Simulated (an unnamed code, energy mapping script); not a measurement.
# CrB2: J from the energies of magnetic orders

How strongly do the moments of CrB2 couple under PBEsol? The plan is to run several orders and fit a Heisenberg model.

Calculated with the unnamed code; PBEsol; plane waves, collinear spin, no spin–orbit coupling.

**Measured values to reproduce.**

“Low-temperature properties of single-crystal CrB2” (2014, arxiv:1412.1629) reports for CrB2, hexagonal C32 (AlB2-type), by specific heat (float-zoned single crystal, 99% 11B enriched): ordering temperature (Neel temperature, entropy-conserving construction) 88.5 K [from entropy-conserving construction; transition width roughly ±1.5 K].

Most raw output is cut from this account.

In doubt: warnings of the run leave room for a lower electronic state (steps 5, 6, 9, 11), so energies may not be the lowest and differences between runs may mislead.

## 1. The structure

Symmetry: P6/mmm, No. 191, hexagonal system. Conventional cell: a = 2.970 Å, b = 2.970 Å, c = 3.070 Å, α = 90.00°, β = 90.00°, γ = 120.00°. Nearest to Cr lie 12 B at 2.30 Å. Nearest to B lie 3 B at 1.71 Å and 6 Cr at 2.30 Å. Farther neighbours are not listed.

Coordinates:

```cif
data_structure
_symmetry_space_group_name_H-M 'P 1'
_symmetry_Int_Tables_number 1
_cell_length_a 2.9700
_cell_length_b 2.9700
_cell_length_c 3.0700
_cell_angle_alpha 90.000
_cell_angle_beta 90.000
_cell_angle_gamma 120.000
_cell_volume 23.45
loop_
_atom_site_label
_atom_site_type_symbol
_atom_site_fract_x
_atom_site_fract_y
_atom_site_fract_z
_atom_site_occupancy
Cr1 Cr 0.00000 0.00000 0.00000 1
B2 B 0.33333 0.66667 0.50000 1
B3 B 0.66667 0.33333 0.50000 1
```

A plain semilocal functional is the cheapest rung. It tends to spread open shells too far.

## 2. Order 1: parallel, cell A of 6 atoms

The parallel order is the zero of energy for this cell and mesh.

input.yaml reads:

```yaml
crystal:
  lattice:
    - [2.97, 0.0, 0.0]
    - [1.485, -2.572095449, -3.07]
    - [1.485, 2.572095449, -3.07]
  atoms:
    - { symbol: Cr, position: [0.0, 0.0, 0.0], spin: 2.5 }
    - { symbol: Cr, position: [0.5, 0.5, 0.5], spin: 2.5 }
    - { symbol: B, position: [0.25, 0.416666667, 0.083333334] }
    - { symbol: B, position: [0.75, 0.916666666, 0.583333333] }
    - { symbol: B, position: [0.75, 0.583333334, 0.916666666] }
    - { symbol: B, position: [0.25, 0.083333334, 0.416666666] }
magnetization:
  spin_polarized: true
kpoints:
  mp_grid: { grid: [14, 14, 14] }
hamiltonian:
  xc: pbesol
scf:
  occupations: { method: fermi_dirac, width: 0.1 }
output:
  eigenvalues: true
```

Run with:

```console
$ dft run input.yaml --threads 4 --pin off --max-ram 8192MiB --backend cpu --events-out ev --progress --plain --runs-dir out
```

Elapsed: 63 s, on 4 threads of Arm Neoverse N1, shared host; peak memory 1 GiB; 3.7 min of CPU time.

Spin moment in the sphere by atom:

| atom | spin moment in the sphere (μB) |
| --- | --- |
| Cr1 | 1.01 |
| Cr2 | 1.01 |
| B3 | -0.01 |
| B4 | -0.01 |
| B5 | -0.01 |
| B6 | -0.01 |

The run ends ferromagnetic.

## 3. Order 2: compensated +−, cell A of 6 atoms

This order reverses 4 of the 6 neighbours at 2.97 Å, 2 of the 2 neighbours at 3.07 Å and 4 of the 12 neighbours at 4.27 Å, counted for an average magnetic atom.

Changes to input.yaml since step 2:

```diff
@@ -7,3 +7,3 @@
     - { symbol: Cr, position: [0.0, 0.0, 0.0], spin: 2.5 }
-    - { symbol: Cr, position: [0.5, 0.5, 0.5], spin: 2.5 }
+    - { symbol: Cr, position: [0.5, 0.5, 0.5], spin: -2.5 }
     - { symbol: B, position: [0.25, 0.416666667, 0.083333334] }
```

It took 81 s on 4 threads; peak memory 1.1 GiB; 4.9 min of CPU time.

Spin moment in the sphere by atom:

| atom | spin moment in the sphere (μB) |
| --- | --- |
| Cr1 | 1.11 |
| Cr2 | -1.11 |
| B3 | 0.00 |
| B4 | 0.00 |
| B5 | 0.00 |
| B6 | 0.00 |

The run ends antiferromagnetic, 11.77 meV a magnetic atom above the parallel order of its cell (energies taken at zero occupation width, not the printed F).

## 4. Parallel start in cell B (6 atoms)

The parallel order again, as the reference for this cell.

This run holds the same structure in another cell (b 4.272 → 2.970 Å, c 4.272 → 6.140 Å, α 74.0 → 90.0°, β 69.7 → 90.0°, γ 69.7 → 120.0°).

input.yaml, the sections that differ from step 3:

```yaml
crystal:
  lattice:
    - [2.97, 0.0, 0.0]
    - [-1.485, 2.572095449, 0.0]
    - [0.0, 0.0, 6.14]
  atoms:
    - { symbol: Cr, position: [0.0, 0.0, 0.0], spin: 2.5 }
    - { symbol: Cr, position: [0.0, 0.0, 0.5], spin: 2.5 }
    - { symbol: B, position: [0.333333333, 0.666666667, 0.25] }
    - { symbol: B, position: [0.333333333, 0.666666667, 0.75] }
    - { symbol: B, position: [0.666666667, 0.333333333, 0.25] }
    - { symbol: B, position: [0.666666667, 0.333333333, 0.75] }
kpoints:
  mp_grid: { grid: [15, 15, 7] }
# magnetization, hamiltonian, scf, output: as in step 3
```

It took 14 s on 4 threads; peak memory 0.51 GiB; 51 s of CPU time.

The run ends ferromagnetic. For each magnetic atom its energy differs from the parallel run of the first cell by -0.04 meV, an error that one common reference would have brought in.

## 5. Order 4: compensated +−, cell B of 6 atoms

This order reverses 0 of the 6 neighbours at 2.97 Å, 2 of the 2 neighbours at 3.07 Å and 12 of the 12 neighbours at 4.27 Å, counted for an average magnetic atom.

Changes to input.yaml since step 4:

```diff
@@ -7,3 +7,3 @@
     - { symbol: Cr, position: [0.0, 0.0, 0.0], spin: 2.5 }
-    - { symbol: Cr, position: [0.0, 0.0, 0.5], spin: 2.5 }
+    - { symbol: Cr, position: [0.0, 0.0, 0.5], spin: -2.5 }
     - { symbol: B, position: [0.333333333, 0.666666667, 0.25] }
```

It took 18 s on 4 threads; peak memory 0.54 GiB.

The run ends antiferromagnetic, 26.72 meV a magnetic atom above the parallel order of its cell (energies taken at zero occupation width, not the printed F).

## 6. Parallel start in cell C (6 atoms)

A new cell needs its own zero of energy.

This run holds the same structure in another cell (b 2.970 → 3.070 Å, c 6.140 → 5.144 Å, γ 120.0 → 90.0°).

input.yaml, the sections that differ from step 5:

```yaml
crystal:
  lattice:
    - [-2.97, 0.0, 0.0]
    - [0.0, 0.0, -3.07]
    - [0.0, -5.144190898, 0.0]
  atoms:
    - { symbol: Cr, position: [0.5, 0.0, 0.5], spin: 2.5 }
    - { symbol: Cr, position: [0.0, 0.0, 0.0], spin: 2.5 }
    - { symbol: B, position: [0.500000001, 0.5, 0.166666666] }
    - { symbol: B, position: [0.0, 0.5, 0.666666666] }
    - { symbol: B, position: [0.0, 0.5, 0.333333334] }
    - { symbol: B, position: [0.499999999, 0.5, 0.833333334] }
kpoints:
  mp_grid: { grid: [13, 13, 8] }
# magnetization, hamiltonian, scf, output: as in step 5
```

Wall time 35 s (4 threads); peak memory 0.74 GiB.

The run ends ferromagnetic. For each magnetic atom its energy differs from the parallel run of the first cell by -0.23 meV, an error that one common reference would have brought in.

## 7. Compensated +− start in cell C (6 atoms)

This order reverses 4 of the 6 neighbours at 2.97 Å, 0 of the 2 neighbours at 3.07 Å and 8 of the 12 neighbours at 4.27 Å, counted for an average magnetic atom.

Changes to input.yaml since step 6:

```diff
@@ -7,3 +7,3 @@
     - { symbol: Cr, position: [0.5, 0.0, 0.5], spin: 2.5 }
-    - { symbol: Cr, position: [0.0, 0.0, 0.0], spin: 2.5 }
+    - { symbol: Cr, position: [0.0, 0.0, 0.0], spin: -2.5 }
     - { symbol: B, position: [0.500000001, 0.5, 0.166666666] }
```

The job ended after 18 s (4 threads; peak memory 0.7 GiB).

The run ends antiferromagnetic, 39.51 meV a magnetic atom below the parallel order of its cell (energies taken at zero occupation width, not the printed F).

## 8. Parallel start in cell D (9 atoms)

input.yaml reads:

```yaml
crystal:
  lattice:
    - [1.485, -2.572095449, -3.07]
    - [-2.97, 0.0, -3.07]
    - [1.485, 2.572095449, -3.07]
  atoms:
    - { symbol: Cr, position: [0.666666667, 0.666666667, 0.666666667], spin: 2.5 }
    - { symbol: Cr, position: [0.333333333, 0.333333333, 0.333333333], spin: 2.5 }
    - { symbol: Cr, position: [0.0, 0.0, 0.0], spin: 2.5 }
    - { symbol: B, position: [0.166666666, 0.5, 0.833333333] }
    - { symbol: B, position: [0.833333333, 0.166666667, 0.5] }
    - { symbol: B, position: [0.5, 0.833333334, 0.166666667] }
    - { symbol: B, position: [0.5, 0.166666666, 0.833333333] }
    - { symbol: B, position: [0.166666667, 0.833333333, 0.5] }
    - { symbol: B, position: [0.833333334, 0.5, 0.166666667] }
magnetization:
  spin_polarized: true
kpoints:
  mp_grid: { grid: [10, 10, 10] }
hamiltonian:
  xc: pbesol
scf:
  occupations: { method: fermi_dirac, width: 0.1 }
output:
  eigenvalues: true
```

Run time: 42 s. Hardware: 4 threads; peak memory 0.78 GiB; 2.7 min of CPU time.

The run ends ferromagnetic. For each magnetic atom its energy differs from the parallel run of the first cell by -0.02 meV, an error that one common reference would have brought in.

## 9. Order 8: uncompensated ++−, cell D of 9 atoms

This order reverses 4 of the 6 neighbours at 2.97 Å, 1.33 of the 2 neighbours at 3.07 Å and 4 of the 12 neighbours at 4.27 Å, counted for an average magnetic atom.

Changes to input.yaml since step 8:

```diff
@@ -8,3 +8,3 @@
     - { symbol: Cr, position: [0.333333333, 0.333333333, 0.333333333], spin: 2.5 }
-    - { symbol: Cr, position: [0.0, 0.0, 0.0], spin: 2.5 }
+    - { symbol: Cr, position: [0.0, 0.0, 0.0], spin: -2.5 }
     - { symbol: B, position: [0.166666666, 0.5, 0.833333333] }
```

Elapsed: 2.8 min, on 4 threads; peak memory 2.1 GiB; 11 min of CPU time.

The run ends ferrimagnetic, 12.18 meV a magnetic atom above the parallel order of its cell (energies taken at zero occupation width, not the printed F).

## 10. Run 9 (parallel; cell E, 9 atoms)

This run holds the same structure in another cell (a 4.272 → 2.970 Å, b 4.272 → 2.970 Å, c 4.272 → 9.210 Å, α 74.0 → 90.0°, β 74.0 → 90.0°, γ 74.0 → 120.0°).

input.yaml reads:

```yaml
crystal:
  lattice:
    - [2.97, 0.0, 0.0]
    - [-1.485, 2.572095449, 0.0]
    - [0.0, 0.0, 9.21]
  atoms:
    - { symbol: Cr, position: [0.0, 0.0, 0.0], spin: 2.5 }
    - { symbol: Cr, position: [0.0, 0.0, 0.333333333], spin: 2.5 }
    - { symbol: Cr, position: [0.0, 0.0, 0.666666667], spin: 2.5 }
    - { symbol: B, position: [0.333333333, 0.666666667, 0.166666667] }
    - { symbol: B, position: [0.333333333, 0.666666667, 0.5] }
    - { symbol: B, position: [0.333333333, 0.666666667, 0.833333333] }
    - { symbol: B, position: [0.666666667, 0.333333333, 0.166666667] }
    - { symbol: B, position: [0.666666667, 0.333333333, 0.5] }
    - { symbol: B, position: [0.666666667, 0.333333333, 0.833333333] }
magnetization:
  spin_polarized: true
kpoints:
  mp_grid: { grid: [15, 15, 5] }
hamiltonian:
  xc: pbesol
scf:
  occupations: { method: fermi_dirac, width: 0.1 }
output:
  eigenvalues: true
```

It took 27 s on 4 threads; peak memory 0.66 GiB; 1.7 min of CPU time.

The run ends ferromagnetic. For each magnetic atom its energy differs from the parallel run of the first cell by 0.01 meV, an error that one common reference would have brought in.

## 11. Order 10: uncompensated ++−, cell E of 9 atoms

This order reverses 0 of the 6 neighbours at 2.97 Å, 1.33 of the 2 neighbours at 3.07 Å and 8 of the 12 neighbours at 4.27 Å, counted for an average magnetic atom.

Changes to input.yaml since step 10:

```diff
@@ -8,3 +8,3 @@
     - { symbol: Cr, position: [0.0, 0.0, 0.333333333], spin: 2.5 }
-    - { symbol: Cr, position: [0.0, 0.0, 0.666666667], spin: 2.5 }
+    - { symbol: Cr, position: [0.0, 0.0, 0.666666667], spin: -2.5 }
     - { symbol: B, position: [0.333333333, 0.666666667, 0.166666667] }
```

Wall time 28 s (4 threads); peak memory 0.67 GiB; 1.8 min of CPU time.

The run ends ferrimagnetic, 14.75 meV a magnetic atom above the parallel order of its cell (energies taken at zero occupation width, not the printed F).

## 12. The fit

Each energy difference is a sum of couplings weighted by the pairs that the order reverses. A few near shells are fitted to the differences by least squares. Energies are those extrapolated to zero occupation width, not the free energies F.

The orders side by side; each is measured from the parallel order in the same cell and on the same mesh:

| order | atoms | energy (meV a magnetic atom) | moments (μB) | moments kept as typed | opposed neighbours at 2.97, 3.07, 4.27 Å |
| --- | --- | --- | --- | --- | --- |
| parallel in cell A | 6 | 0.00 | 1.01 | yes | 0, 0, 0 |
| compensated +− in cell A | 6 | 11.77 | 1.11 | yes | 4, 2, 4 |
| parallel in cell B | 6 | 0.00 | 1.01 | yes | 0, 0, 0 |
| compensated +− in cell B | 6 | 26.72 | 1.14 | yes | 0, 2, 12 |
| parallel in cell C | 6 | 0.00 | 1.02 | yes | 0, 0, 0 |
| compensated +− in cell C | 6 | -39.51 | 1.15 | yes | 4, 0, 8 |
| parallel in cell D | 9 | 0.00 | 1.01 | yes | 0, 0, 0 |
| uncompensated ++− in cell D | 9 | 12.18 | 0.83 to 1.00 | yes | 4, 1.33, 4 |
| parallel in cell E | 9 | 0.00 | 1.01 | yes | 0, 0, 0 |
| uncompensated ++− in cell E | 9 | 14.75 | 0.96 to 1.31 | yes | 0, 1.33, 8 |

The Heisenberg fit (each pair counts twice, positive J is ferromagnetic):

| pair | distance (Å) | neighbours | J (meV) |
| --- | --- | --- | --- |
| Cr–Cr | 2.97 | 6 | -1.40 |
| Cr–Cr | 3.07 | 2 | 11.2 |
| Cr–Cr | 4.27 | 12 | -0.812 |
| Cr–Cr | 5.14 | 6 | -1.92 |

Adding the shell at 6.14 Å gives -1.1, 11, -0.77, -2.3 and -1.2 meV and a mean-field temperature of 233 K, an exact solve that tests nothing.

Limits of this fit: moments change by up to 30 % between orders; near shells that these orders cannot separate enter the values.

In mean field these couplings order at 250 K, at q = (0.00, 0.50, 0.00) in fractions of the conventional cell's reciprocal vectors, and give a Curie–Weiss temperature of -56.0 K.

## 13. Monte Carlo

Mean field ignores fluctuations and overstates the ordering temperature, so the model is also sampled. The heat capacity peaks where order sets in.

Classical unit spins with these couplings on 8×8×4 copies of a cell that holds the lowest order (512 spins), heat-bath sweeps, cooled from random directions, 1412 sweeps to settle and 4238 measured at each temperature, averaged over 4 runs.

| T (K) | order along the lowest pattern | net moment | heat capacity (k_B a spin) |
| --- | --- | --- | --- |
| 30.0 | 0.31 | 0.01 | 1.03 |
| 51.2 | 0.34 | 0.02 | 1.07 |
| 83.2 | 0.24 | 0.02 | 1.22 |
| 104 | 0.33 | 0.02 | 1.36 |
| 126 | 0.26 | 0.03 | 1.76 |
| 158 | 0.17 | 0.03 | 1.19 |
| 179 | 0.13 | 0.03 | 0.87 |
| 200 | 0.10 | 0.03 | 0.66 |
| 221 | 0.09 | 0.03 | 0.53 |
| 253 | 0.08 | 0.03 | 0.41 |
| 275 | 0.07 | 0.03 | 0.36 |

The smoothed heat capacity peaks at 130 K. The order column follows one pattern alone; equivalent domains or another pattern share the rest.

## 14. Against another level

The first set of orders, under PBE, took 33 min of CPU time summed over its finished orders (seed run apart), these 31 min.

| quantity | this set | first set |
| --- | --- | --- |
| J at 2.97 Å, meV | -1.40 | -0.940 |
| J at 3.07 Å, meV | 11.2 | 11.7 |
| J at 4.27 Å, meV | -0.812 | -0.803 |
| J at 5.14 Å, meV | -1.92 | -3.16 |
| ordering temperature, mean field, K | 250 | 270 |
| heat-capacity peak, Monte Carlo, K | 130 | 136 |

The coupling that led in the first set goes from 11.7 to 11.2 meV.

## 15. Outcome

```
lowest order tried                                              : compensated +− in cell C
largest fitted value (a combination of shells), Cr–Cr at 3.07 Å : 11.2 meV
ordering temperature, mean field                                : 250 K
heat-capacity peak, Monte Carlo                                 : 130 K
```

**Reading.** Of the orders tried, CrB2 prefers the order “compensated +− in cell C” under PBEsol, with 4 of 6 neighbours at 2.97 Å, 0 of 2 neighbours at 3.07 Å and 8 of 12 neighbours at 4.27 Å opposed, and the heat capacity of the fitted model peaks near 130 K (Monte Carlo, classical spins). The coupling at 3.07 Å is 0.96 times that of the first set, at 0.93 times the CPU time. The largest fitted coupling is the Cr–Cr pair at 3.07 Å, ferromagnetic at 11 meV. The orders also reverse pairs at 5.94 Å, which are not fitted, so the fitted values hold their part too. With 5 differences for 4 couplings the fit misses by 2.1 meV at most, which is not small: farther shells, terms beyond the Heisenberg form or the mesh can cause that. In the fitted orders moments change by up to 30 % against the parallel run of the same cell, so a model of fixed spins is doubtful here. Every order is gapless on its mesh at this level. In a metal exchange reaches farther, and a short model of fixed moments is less apt. Monte Carlo puts the peak at 0.52 of the mean-field temperature, since mean field leaves out fluctuations. In tests on simple cubic and body-centred models such peaks lay 5 to 6 % under the bulk value. On cooling, the order along the one computed pattern stays at or under 0.43: the model settles in an equivalent domain, a degenerate mixture or another order.

Calculation against experiment:

| quantity | measured | PBEsol, Monte Carlo |
| --- | --- | --- |
| ordering temperature (spin model) (K) | 88.5 | 130 (+47.0 %) |

Measured values from arxiv:1412.1629 (2014).

Verdict: The ordering temperature is off by +47.0 %. No cell relaxation is part of this session.

[Logs and program files are shortened in this print: banners, set-up blocks, solver, clock and traceback lines can be left out without a mark of their own.]

[Logs are printed without paths, hosts, clocks, repeated set-up lines and the standing remarks that a program may print on its own settings, such as how far it seeks lower states.]

[Hosts, paths, dates, database ids (printed as entryN), source tags and the programs' standing remarks are cut or masked in the printed files.]

[Where a cell is said to come from a database of computed structures, the database is the Materials Project.]
